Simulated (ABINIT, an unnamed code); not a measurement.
**K2NaInF6 (Fm-3m): G0W0 on several meshes in ABINIT**

How does the mesh move the gap of K2NaInF6 (Fm-3m)?

Calculated with ABINIT 10.8.3; PBEsol and many-body steps on it, plane waves.

Most raw output is cut from this account.

## (1) Starting point

Symmetry: Fm-3m, No. 225, cubic system. Conventional cell: a = 8.732 Å, b = 8.732 Å, c = 8.732 Å, α = 90.00°, β = 90.00°, γ = 90.00°. Nearest to K lie 12 F at 3.09 Å. Nearest to Na lie 6 F at 2.27 Å. Nearest to In lie 6 F at 2.10 Å. F has 1 In at 2.10 Å and 1 Na at 2.27 Å and 4 K at 3.09 Å nearest. Farther neighbours and most contacts between anions are not listed.

The cell and positions are those that the Materials Project relaxed with its own functionals (PBE, PBE+U or r2SCAN), kept fixed.

## (2) Empty states on the mesh, 2×2×2 mesh, 473 bands

This step: ABINIT 10.8.3; DFT, PBEsol, plane waves, norm-conserving pseudopotentials.

The sums over transitions need many empty states on a uniform mesh; this step solves for them.

The input, run.abi:

```
acell 3*1.0 Angstrom
rprim 
  0.000000000000 4.365792000000 4.365792000000
  4.365792000000 0.000000000000 4.365792000000
  4.365792000000 4.365792000000 0.000000000000
ntypat 4
znucl 19 11 49 9
natom 10
typat 1 1 2 3 4 4 4 4 4 4
xred 
  0.750000000000 0.750000000000 0.750000000000
  0.250000000000 0.250000000000 0.250000000000
  0.500000000000 0.500000000000 0.500000000000
  0.000000000000 0.000000000000 0.000000000000
  0.759484000000 0.240516000000 0.240516000000
  0.240516000000 0.240516000000 0.759484000000
  0.240516000000 0.759484000000 0.759484000000
  0.240516000000 0.759484000000 0.240516000000
  0.759484000000 0.240516000000 0.759484000000
  0.759484000000 0.759484000000 0.240516000000
pp_dirpath "pseudos"
pseudos "K.upf, Na.upf, In.upf, F.upf"
ecut 38
ngkpt 2 2 2
nshiftk 1
shiftk 0 0 0
kptopt 1
chksymbreak 0
iscf -2
irdden 1
istwfk *1
nband 473
nbdbuf 42
tolwfr 1e-09
nstep 60
prtvol 0
indata_prefix "in"
outdata_prefix "out"
tmpdata_prefix "tmp"
```

Run with:

```console
$ OMP_NUM_THREADS=2 mpirun -n 3 abinit run.abi > log
```

Run time: 8.2 min. Hardware: 3 MPI ranks of Intel Xeon Platinum 8259CL at 2.50GHz (Skylake/Cascade Lake), shared host; peak memory 0.71 GiB.

This step gave:

* gap: 5.132 eV
* k of the valence top: 0, 0, 0
* k of the conduction bottom: 0, 0, 0
* least direct gap: 5.132 eV
* k points computed: 3
* lowest point of the top converged band, above the valence top: 98.7248 eV

On this mesh the gap is 5.132 eV.

The density comes from a self-consistent run that is not shown.

## (3) Screening, 2×2×2 mesh, 202 bands, screening to 141.5 eV

The RPA dielectric matrix is built and inverted for each q.

This step: RPA screening on PBEsol, plane waves, norm-conserving pseudopotentials.

Changes to run.abi since step 2:

```diff
@@ -28,10 +28,11 @@
 chksymbreak 0
-iscf -2
-irdden 1
 istwfk *1
-nband 473
-nbdbuf 42
-tolwfr 1e-09
-nstep 60
-prtvol 0
+occopt 1
+irdwfk 1
+optdriver 3
+nband 202
+ecuteps 5.2
+inclvkb 2
+awtr 1
+symchi 1
 indata_prefix "in"
```

Run with:

```console
$ OMP_NUM_THREADS=1 mpirun -n 8 abinit run.abi > log
```

Run time: 81 s. Hardware: 8 MPI ranks; peak memory 4.6 GiB; 11 min of CPU time.

Numbers from this step:

```
ε∞ with local fields, on this mesh, along the program's q direction : 1.983
the same without local fields                                       : 2.169
plasma frequency                                                    : 27.31 eV
plane waves in the screening matrix                                 : 609
```

Local fields lower ε∞ by 9 %. On a Γ-centred mesh this coarse the value itself is usually too large, while a short band sum pulls it down.

## (4) 2×2×2

The self-energy is evaluated for the states that the input lists, and the levels follow from it, in one-shot runs by the linearised quasiparticle equation.

This step: G0W0 on PBEsol, plane waves, norm-conserving pseudopotentials.

Changes to run.abi since step 3:

```diff
@@ -31,8 +31,15 @@
 irdwfk 1
-optdriver 3
+optdriver 4
 nband 202
+gwcalctyp 0
+ecutsigx 38
+symsigma 1
+nkptgw 1
+kptgw 
+  0.0000000000 0.0000000000 0.0000000000
+bdgw 
+  43 49
 ecuteps 5.2
-inclvkb 2
-awtr 1
-symchi 1
+irdscr 1
+ppmodel 1
 indata_prefix "in"
```

Wall time 21 s (8 MPI ranks); peak memory 3.9 GiB.

This step gave:

```yaml
g0w0_gap_on_the_points_computed: 8.940 eV
starting_gap_on_the_mesh: 5.132 eV
k_of_the_valence_top: 0, 0, 0
k_of_the_conduction_bottom: 0, 0, 0
z_at_the_valence_top: 0.808
z_at_the_conduction_bottom: 0.886
least_direct_g0w0_gap_on_the_computed_points: 8.940 eV
```

The gap on the mesh goes from 5.13 eV to 8.94 eV, a correction of +3.81 eV.

## (5) Empty states on the mesh, 4×4×4 mesh, 222 bands

This step: DFT, PBEsol, plane waves, norm-conserving pseudopotentials.

Changes to run.abi since step 4:

```diff
@@ -23,3 +23,3 @@
 ecut 38
-ngkpt 2 2 2
+ngkpt 4 4 4
 nshiftk 1
@@ -28,18 +28,10 @@
 chksymbreak 0
+iscf -2
+irdden 1
 istwfk *1
-occopt 1
-irdwfk 1
-optdriver 4
-nband 202
-gwcalctyp 0
-ecutsigx 38
-symsigma 1
-nkptgw 1
-kptgw 
-  0.0000000000 0.0000000000 0.0000000000
-bdgw 
-  43 49
-ecuteps 5.2
-irdscr 1
-ppmodel 1
+nband 222
+nbdbuf 20
+tolwfr 1e-09
+nstep 60
+prtvol 0
 indata_prefix "in"
```

Elapsed: 3.7 min, on 8 MPI ranks; peak memory 1.2 GiB.

This step gave:

```
gap                                                           : 5.132 eV
k of the valence top                                          : 0, 0, 0
k of the conduction bottom                                    : 0, 0, 0
least direct gap                                              : 5.132 eV
k points computed                                             : 8
lowest point of the top converged band, above the valence top : 53.9520 eV
```

On this mesh the gap is 5.132 eV.

## (6) Screening, 4×4×4 mesh, 202 bands, screening to 141.5 eV

This step: RPA screening on PBEsol, plane waves, norm-conserving pseudopotentials.

Changes to run.abi since step 5:

```diff
@@ -28,10 +28,11 @@
 chksymbreak 0
-iscf -2
-irdden 1
 istwfk *1
-nband 222
-nbdbuf 20
-tolwfr 1e-09
-nstep 60
-prtvol 0
+occopt 1
+irdwfk 1
+optdriver 3
+nband 202
+ecuteps 5.2
+inclvkb 2
+awtr 1
+symchi 1
 indata_prefix "in"
```

Wall time 12 min (8 MPI ranks); peak memory 8.8 GiB.

This step gave:

| Property | Result |
| --- | --- |
| ε∞ with local fields, on this mesh, along the program's q direction | 1.971 |
| the same without local fields | 2.156 |
| plasma frequency | 27.31 eV |
| plane waves in the screening matrix | 609 |

## (7) 4×4×4

This step: G0W0 on PBEsol, plane waves, norm-conserving pseudopotentials.

Changes to run.abi since step 6:

```diff
@@ -31,8 +31,15 @@
 irdwfk 1
-optdriver 3
+optdriver 4
 nband 202
+gwcalctyp 0
+ecutsigx 38
+symsigma 1
+nkptgw 1
+kptgw 
+  0.0000000000 0.0000000000 0.0000000000
+bdgw 
+  43 49
 ecuteps 5.2
-inclvkb 2
-awtr 1
-symchi 1
+irdscr 1
+ppmodel 1
 indata_prefix "in"
```

It took 45 s on 8 MPI ranks; peak memory 7 GiB; 6 min of CPU time.

Numbers from this step:

* G0W0 gap on the points computed: 9.082 eV
* starting gap on the mesh: 5.132 eV
* k of the valence top: 0, 0, 0
* k of the conduction bottom: 0, 0, 0
* Z at the valence top: 0.803
* Z at the conduction bottom: 0.882
* least direct G0W0 gap on the computed points: 9.082 eV

Against G0W0 in ABINIT (2×2×2 mesh, 202 bands, screening to 141.5 eV, Godby-Needs plasmon pole), the gap moves by +0.142 eV.

## (8) Side by side

Times are wall times on 8 MPI ranks of Intel Xeon Platinum 8259CL at 2.50GHz (Skylake/Cascade Lake), shared host, good to a factor of about two. A run's time includes the screening step that it read.

```csv
run,mesh,bands,screening cutoff (eV),DFT gap (eV),gap on the mesh (eV),direct (eV),ε∞ used,time
2×2×2,2×2×2,202,141.5,5.132,8.940,8.940,1.98,1.7 min
4×4×4,4×4×4,202,141.5,5.132,9.082,9.082,1.97,13 min
```

## (9) Results

```yaml
2x2x2: 8.940 eV
4x4x4: 9.082 eV
known_limits: not at the basis limit; no spin-orbit coupling; coarse k mesh
```

In words: 4×4×4: +0.142 eV against 2×2×2. Bands and cutoff are finite, so the gap is not at the basis limit. The miss can reach some tenths of an eV and take either sign; the mesh is an error of its own. In the G0W0 runs levels were corrected at 1 k point alone, so a gap called «on the mesh» is the least over those, and an edge elsewhere would be missed. The 2×2×2 mesh is coarse for this cell, which bears on the long-range parts of exchange and screening. The many-body steps are scalar-relativistic: spin-orbit coupling is not in them.

[Paths, hosts, dates, memory and timing lines, banners, echoed tables and standing remarks are left out of the program output.]

[Logs are printed without paths, hosts, clocks, repeated set-up lines and the standing remarks that a program may print on its own settings, such as how far it seeks lower states.]

[Runs of the session that timed out or met a known fault of the program may be left out.]

[Hosts, paths, dates, database ids (printed as entryN), source tags and the programs' standing remarks are cut or masked in the printed files.]

[G0W0 gaps are taken among the corrected bands and points alone; a level outside them can change the order at an edge.]

[Where the unnamed code stands beside ABINIT at settings called matched, ABINIT's density can come from a denser mesh and the files from another edition; pairs whose starting gaps differed by over 0.03 eV were left out, so agreement reads better than it is.]
